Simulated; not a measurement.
# NMR shift of metallic NbRh from a Zeeman field

Wanted: spin susceptibility and spin part of the Knight shift of NbRh, from the response to a Zeeman field.

Calculated with an electronic-structure code; DFT, PBE, plane-wave PAW, default files (PAW set soft_2), collinear spin, scalar-relativistic.

## Step 1: Starting point

It takes space group P4/mmm (No. 123, tetragonal). Conventional cell: a = 2.842 Å, b = 2.842 Å, c = 3.809 Å, α = 90.00°, β = 90.00°, γ = 90.00°. Nearest to Rh lie 8 Nb at 2.77 Å and 4 Rh at 2.84 Å. Nearest to Nb lie 8 Rh at 2.77 Å and 4 Nb at 2.84 Å. Farther neighbours are not listed.

The cell is an entry of the Crystallography Open Database; it need not be the form that is stable at ambient conditions.

## Step 2: Applying a field to the spins

A field acting on the spins alone polarises the electrons at the Fermi level, and through exchange the cores. The spin density that this leaves at a nucleus gives the contact field (2μ₀/3) μB ρ_s, and its ratio to B is the isotropic contact shift K; the spin-dipolar anisotropy is not included. The field, 300 T, is far above laboratory fields so that the moment stands clear of numerical noise; it splits the spins by 35 meV, against a smearing of 70 meV. The net moment comes from states near the Fermi level, so the mesh must be dense.

input.yaml reads:

```yaml
crystal:
  lattice:
    - [2.842, 0.0, 0.0]
    - [0.0, 2.842, 0.0]
    - [0.0, 0.0, 3.809]
  atoms:
    - { symbol: Rh, position: [0.5, 0.5, 0.5] }
    - { symbol: Nb, position: [0.0, 0.0, 0.0] }
kpoints:
  mp_grid: { grid: [19, 19, 14] }
scf:
  lower_state_search: "off"
  occupations: { method: fermi_dirac, width: 0.07 }
  convergence: { dr2_threshold: 1.0e-10 }
hamiltonian:
  xc: pbe
output:
  efg: { contact_densities: true, quadrupole_moments_barn: { Nb: -0.32 } }
  forces: false
  dos: { de: 0.02 }
  write_density: true
  write_potential: true
  elf: true
  volumetric_format: npy
magnetization:
  spin_polarized: true
  magnetic_field: 300
```

Started as:

```console
$ dft run input.yaml --threads 4 --pin off --max-ram 8192MiB --backend cpu --events-out ev --progress --plain --runs-dir out
```

Numbers of over 12 decimals in the logs are rounded to 6 here.

The log of the run:

```text
[a pick of lines, long numbers rounded; other set-up, energy and force rows are left out]
Functional definition: PBE
Basis set: ecut = 420 eV, 617 PW (Γ)
Symmetry: 16 space group operations
k-points: 440 of 5054
SCF iter   1: F=—  HF=-10958.869466 eV  |F-HF|=—  |Δ(HF+E_count)|=         —  Δρ=1.12e-1 (↑1.10e-1 ↓1.12e-1)  dr2=2.34e1  dr2_m=2.64e-4  M=0.036 μB ∫|m|=0.036 μB  β_m=1.00  ethr=3.10e-3  ⟨swp⟩=4.5  Hψ=79104  notcnv=0  defer=106
preconditioner: auto → none  [metal: Δε(μ)=0.000 eV  Ē_g=8.329 eV  σ=0.070 eV  W_gap=0.00  n_scr=6 (ndim 8)  ℏωp=25.0 eV  f_vac=0.000  D(μ)=2.05/eV (n_scr^D=20)  sad-step TF]
SCF iter   2: F=—  HF=-10956.261552 eV  |F-HF|=—  |Δ(HF+E_count)|=    2.61e0  Δρ=3.13e-2 (↑3.13e-2 ↓3.12e-2)  dr2=1.04e0  dr2_m=7.65e-5  M=0.033 μB ∫|m|=0.033 μB  β_m=0.30  ethr=3.10e-3  ⟨swp⟩=2.6  Hψ=43642  notcnv=0  defer=981
SCF iter   3: F=—  HF=-10953.675426 eV  |F-HF|=—  |Δ(HF+E_count)|=    2.59e0  Δρ=7.46e-2 (↑6.35e-2 ↓7.46e-2)  dr2=5.97e-1  dr2_m=1.27e0  M=2.910 μB ∫|m|=2.910 μB  ethr=3.10e-3  ⟨swp⟩=2.3  Hψ=31100  notcnv=0  defer=1089
SCF iter   4: F=—  HF=-10955.546303 eV  |F-HF|=—  |Δ(HF+E_count)|=         —  Δρ=5.91e-2 (↑5.91e-2 ↓4.45e-2)  dr2=3.08e-1  dr2_m=6.85e-1  M=0.864 μB ∫|m|=0.864 μB  β_m=0.30  ethr=1.99e-3  ⟨swp⟩=2.0  Hψ=22808  notcnv=0  defer=1083
SCF iter   5: F=—  HF=-10955.727033 eV  |F-HF|=—  |Δ(HF+E_count)|=   1.81e-1  Δρ=4.37e-2 (↑3.75e-2 ↓4.37e-2)  dr2=3.10e-1  dr2_m=4.03e-1  M=0.718 μB ∫|m|=0.718 μB  β_m=0.30  ethr=1.03e-3  ⟨swp⟩=2.1  Hψ=29486  notcnv=0  defer=1038
SCF iter   6: F=—  HF=-10955.819859 eV  |F-HF|=—  |Δ(HF+E_count)|=   9.28e-2  Δρ=3.42e-2 (↑3.42e-2 ↓2.77e-2)  dr2=1.14e-1  dr2_m=2.45e-1  M=0.581 μB ∫|m|=0.581 μB  β_m=0.30  ethr=1.03e-3  ⟨swp⟩=2.1  Hψ=29043  notcnv=0  defer=1075
SCF iter   7: F=—  HF=-10955.888127 eV  |F-HF|=—  |Δ(HF+E_count)|=   6.83e-2  Δρ=2.42e-2 (↑2.22e-2 ↓2.42e-2)  dr2=5.25e-3  dr2_m=1.49e-1  M=0.470 μB ∫|m|=0.470 μB  β_m=0.30  ethr=3.81e-4  ⟨swp⟩=2.4  Hψ=31637  notcnv=0  defer=1073
SCF iter   8: F=—  HF=-10955.933084 eV  |F-HF|=—  |Δ(HF+E_count)|=   4.50e-2  Δρ=1.81e-2 (↑1.81e-2 ↓1.80e-2)  dr2=1.09e-4  dr2_m=9.15e-2  M=0.383 μB ∫|m|=0.383 μB  β_m=0.30  ethr=1.75e-5  ⟨swp⟩=2.1  Hψ=30872  notcnv=0  defer=1070
SCF iter   9: F=—  HF=-10955.960477 eV  |F-HF|=—  |Δ(HF+E_count)|=   2.74e-2  Δρ=1.42e-2 (↑1.40e-2 ↓1.42e-2)  dr2=1.25e-4  dr2_m=5.63e-2  M=0.315 μB ∫|m|=0.315 μB  β_m=0.61  ethr=3.65e-7  ⟨swp⟩=2.0  Hψ=31821  notcnv=0  defer=1070
SCF iter  10: F=—  HF=-10956.013574 eV  |F-HF|=—  |Δ(HF+E_count)|=   5.31e-2  Δρ=5.27e-3 (↑4.24e-3 ↓5.27e-3)  dr2=4.56e-2  dr2_m=7.80e-4  M=0.087 μB ∫|m|=0.088 μB  β_m=0.42  ethr=3.65e-7  ⟨swp⟩=3.4  Hψ=46324  notcnv=0  defer=1071
[...]
SCF iter  13: F=—  HF=-10956.009817 eV  |F-HF|=—  |Δ(HF+E_count)|=         —  Δρ=6.74e-4 (↑6.74e-4 ↓5.86e-4)  dr2=9.42e-6  dr2_m=1.10e-4  M=0.029 μB ∫|m|=0.029 μB  β_m=0.85  ethr=2.14e-8  ⟨swp⟩=6.1  Hψ=74969  notcnv=0  defer=756
SCF iter  14: F=—  HF=-10956.009910 eV  |F-HF|=—  |Δ(HF+E_count)|=   9.33e-5  Δρ=3.05e-4 (↑2.34e-4 ↓3.05e-4)  dr2=9.25e-6  dr2_m=1.97e-5  M=0.036 μB ∫|m|=0.036 μB  β_m=0.92  ethr=2.14e-8  ⟨swp⟩=2.0  Hψ=38899  notcnv=0  defer=755
SCF iter  15: F=—  HF=-10956.009971 eV  |F-HF|=—  |Δ(HF+E_count)|=   6.03e-5  Δρ=3.55e-4 (↑3.55e-4 ↓2.69e-4)  dr2=2.67e-4  dr2_m=1.82e-6  M=0.041 μB ∫|m|=0.041 μB  β_m=0.64  ethr=2.14e-8  ⟨swp⟩=2.1  Hψ=31171  notcnv=0  defer=755  recentre
SCF iter  16: F=—  HF=-10956.009948 eV  |F-HF|=—  |Δ(HF+E_count)|=   2.29e-5  Δρ=2.73e-4 (↑2.05e-4 ↓2.73e-4)  dr2=1.12e-4  dr2_m=1.30e-6  M=0.041 μB ∫|m|=0.041 μB  β_m=0.44  ethr=2.14e-8  ⟨swp⟩=2.1  Hψ=31323  notcnv=0  defer=755
SCF iter  17: F=—  HF=-10956.009937 eV  |F-HF|=—  |Δ(HF+E_count)|=   1.06e-5  Δρ=5.09e-5 (↑5.09e-5 ↓4.84e-5)  dr2=5.89e-9  dr2_m=6.94e-7  M=0.042 μB ∫|m|=0.042 μB  β_m=0.72  ethr=2.14e-8  ⟨swp⟩=2.0  Hψ=30046  notcnv=0  defer=755
SCF iter  18: F=—  HF=-10956.009937 eV  |F-HF|=—  |Δ(HF+E_count)|=   4.02e-8  Δρ=7.66e-6 (↑7.66e-6 ↓6.21e-6)  dr2=2.03e-8  dr2_m=8.12e-9  M=0.043 μB ∫|m|=0.043 μB  β_m=0.66  ethr=1.96e-11  ⟨swp⟩=3.0  Hψ=44467  notcnv=0  defer=755
SCF iter  19: F=—  HF=-10956.009937 eV  |F-HF|=—  |Δ(HF+E_count)|=   1.82e-9  Δρ=2.23e-6 (↑1.96e-6 ↓2.23e-6)  dr2=1.36e-10  dr2_m=1.18e-9  M=0.043 μB ∫|m|=0.043 μB  β_m=0.79  ethr=1.96e-11  ⟨swp⟩=2.0  Hψ=31070  notcnv=0  defer=755
SCF iter  20: F=—  HF=-10956.009937 eV  |F-HF|=—  |Δ(HF+E_count)|=   1.18e-9  Δρ=7.77e-7 (↑7.49e-7 ↓7.77e-7)  dr2=2.97e-11  dr2_m=1.57e-10  M=0.043 μB ∫|m|=0.043 μB  β_m=0.89  ethr=1.00e-12  ⟨swp⟩=6.6  Hψ=59104  notcnv=0
SCF iter  21: F=-10956.009937 eV  HF=-10956.009937 eV  |F-HF|=0.00e0  |Δ(HF+E_count)|=  2.29e-10  Δρ=1.39e-7 (↑7.76e-8 ↓1.39e-7)  dr2=1.88e-12  dr2_m=2.59e-12  M=0.043 μB ∫|m|=0.043 μB  β_m=0.92  ethr=1.00e-12  ⟨swp⟩=2.3  Hψ=36525  notcnv=0
SCF iter  22: F=-10956.009937 eV  HF=-10956.009937 eV  |F-HF|=0.00e0  |Δ(HF+E_count)|=  3.64e-12  Δρ=5.15e-8 (↑5.15e-8 ↓2.79e-8)  dr2=3.61e-13  dr2_m=2.70e-13  M=0.043 μB ∫|m|=0.043 μB  ethr=1.00e-12  ⟨swp⟩=1.0  Hψ=41436  notcnv=0
SCF converged after 22 iterations
Magnetization: 0.0427 μB (15.0214 up, 14.9786 down)
Absolute magnetization: 0.0427 μB (∫|ρ↑−ρ↓|, with the PAW one-centre terms)
Per-site moments (μB) at R_I (Å): [(0.010169, 1.142081), (0.021634, 1.142081)]
Free energy (F): -10956.009937 eV
Fermi energy:    20.698702 eV
--- PAW observables at the nuclei: V_zz in 10²¹ V/m², potentials from the cell's mean, atoms counted from 1 ---
  atom   1  Rh V_zz =    +2.961766   η = 0.0000   by run symmetry: allowed
            electrostatic potential = -7028.363194 V   contact ρ = 789903.082436 e/Å³   contact ρ_s (e/Å³): all electrons -0.011784, valence +0.004423
  atom   2  Nb V_zz =    -1.570300   η = 0.0000   by run symmetry: allowed   C_q = +12.1503 MHz
            electrostatic potential = -6147.429958 V   contact ρ = 540928.229596 e/Å³   contact ρ_s (e/Å³): all electrons +0.042425, valence +0.054499
--- Band table (eV; the first three rows and the last of 880) ---
  k-point 0 ↑: bands = ["-57.8250", "-34.2044", "-25.7894", "-25.5851", "-25.5851", "-10.2887", "-9.7551", "-9.7551", "13.5747", "15.1401", "15.6325", "18.3807", "18.3807", "19.7036", "19.9460", "21.8429", "24.8006", "24.8006", "25.0462", "25.1443", "32.6569", "32.6569"]
  k-point 1 ↑: bands = ["-57.8250", "-34.2047", "-25.7888", "-25.5851", "-25.5851", "-10.2938", "-9.7555", "-9.7555", "13.6508", "15.1856", "15.6630", "18.4083", "18.4083", "19.6404", "19.9539", "21.7623", "24.6728", "24.6728", "24.9435", "25.0284", "32.8681", "32.8681"]
  k-point 2 ↑: bands = ["-57.8249", "-34.2053", "-25.7870", "-25.5849", "-25.5849", "-10.3080", "-9.7565", "-9.7565", "13.8743", "15.3176", "15.7532", "18.4890", "18.4890", "19.4605", "19.9763", "21.5199", "24.3330", "24.3330", "24.4173", "24.9785", "33.4581", "33.4581"]
  k-point 439 ↓: bands = ["-57.7460", "-33.9287", "-25.7431", "-25.7429", "-25.7027", "-10.5600", "-10.5599", "-10.1018", "16.5997", "17.1897", "17.5152", "17.5334", "18.7254", "18.7535", "19.4094", "21.2515", "23.4395", "26.5695", "29.3447", "30.8153", "31.2165", "31.3655"]
```

Wall time 20 s (4 threads of Arm Neoverse V1, shared host); peak memory 0.72 GiB.

The moment is 0.0427 μB a cell, a spin susceptibility of 39.8 × 10⁻⁶ emu per mole of atoms. With 7.769 T for 1 e/Å³:

```
site  nucleus  contact shift (ppm)  from valence states  rest (mostly cores)
  Rh    103Rh                 -305                  115                 -420
  Nb     93Nb                 1100                 1410                 -313
```

The split depends on the files: semicore shells that they treat as valence count in the first part.

## Step 3: Is the response linear?

The shift is a ratio that holds only while the moment grows in step with the field, so the field is doubled.

Edit input.yaml of step 2 so:

```diff
@@ -19,9 +19,4 @@
   forces: false
-  dos: { de: 0.02 }
-  write_density: true
-  write_potential: true
-  elf: true
-  volumetric_format: npy
 magnetization:
   spin_polarized: true
-  magnetic_field: 300
+  magnetic_field: 600
```

The log of the run:

```text
[a pick of lines, long numbers rounded; other set-up, energy and force rows are left out]
[...]
Basis set: ecut = 420 eV, 617 PW (Γ)
Symmetry: 16 space group operations
k-points: 440 of 5054
[...]
SCF converged after 19 iterations
Magnetization: 0.0852 μB (15.0426 up, 14.9574 down)
Absolute magnetization: 0.0852 μB (∫|ρ↑−ρ↓|, with the PAW one-centre terms)
Per-site moments (μB) at R_I (Å): [(0.020291, 1.142081), (0.043134, 1.142081)]
Free energy (F): -10956.011049 eV
Fermi energy:    20.698788 eV
[...]
atom   1  Rh V_zz =    +2.969837   η = 0.0000   by run symmetry: allowed
[...]
atom   2  Nb V_zz =    -1.565698   η = 0.0000   by run symmetry: allowed   C_q = +12.1147 MHz
[...]
```

Wall time 15 s (4 threads); peak memory 0.71 GiB; 55 s of CPU time.

The moment goes from 0.0427 to 0.0852 μB, a factor of 1.99, and the shift of Rh from -305 to -297 ppm. The response is linear on all sites, to 3 % of the larger of shift and valence part or 3 ppm; the largest move is -10 ppm, on Nb.

## Step 4: How settled the numbers are

Each row names what differs in the settings from the first run, the PAW files staying the same unless named (PBE, default files (PAW set soft_2), mesh 19×19×14, fermi dirac smearing of 0.07 eV, cutoff 420 eV, 300 T). Shifts in ppm; times on 4 threads of Arm Neoverse V1, shared host.

| run | time | χ_s (10⁻⁶ emu/mol) | Rh | Nb |
| --- | --- | --- | --- | --- |
| first run | 20 s | 39.8 | -305 | 1100 |
| mesh 10×10×7 | 4.5 s | 28.3 | 89 | 688 |
| mesh 24×24×18 | 35 s | 38.3 | -144 | 861 |
| volume × 0.960 | 18 s | 37.4 | -201 | 1180 |
| fermi dirac 0.15 eV | 19 s | 40.5 | -163 | 950 |
| mesh 7×7×5 | 2.8 s | 59.2 | 800 | 743 |

## Step 5: Outcome

| Quantity | Value |
| --- | --- |
| 103Rh contact shift | -305 ppm |
| 93Nb contact shift | 1100 ppm |
| spin susceptibility | 39.8 × 10⁻⁶ emu per mole of atoms |

**Reading.** The spin part of the Knight shift is -305 ppm on Rh and 1100 ppm on Nb in the first run. For its size, with shifts under 60 ppm counted as 60, Rh moves most with the settings. Widening the smearing to 0.15 eV changes the shift of Rh by +142 ppm. The finer mesh 24×24×18 changes the shift of Rh by +161 ppm; at least one site moves by over 5 %, so the first run is not converged in the mesh. Over the rows of this table on the first cell the shift spans -305 to 800 ppm on Rh and 688 to 1100 ppm on Nb. On Rh the runs differ even in sign. On Rh the cores give a negative part that outweighs the valence part, as is usual where d states carry the induced moment. 1 further run of this session (failed, refused or on trial settings) is not shown. The orbital shift is left out; on d- and f-block metals such as Rh and Nb it can be large.

[Logs are printed without paths, hosts, clocks, repeated set-up lines and the standing remarks that a program may print on its own settings, such as how far it seeks lower states.]

[Hosts, paths, dates, database ids (printed as entryN), source tags and the programs' standing remarks are cut or masked in the printed files.]
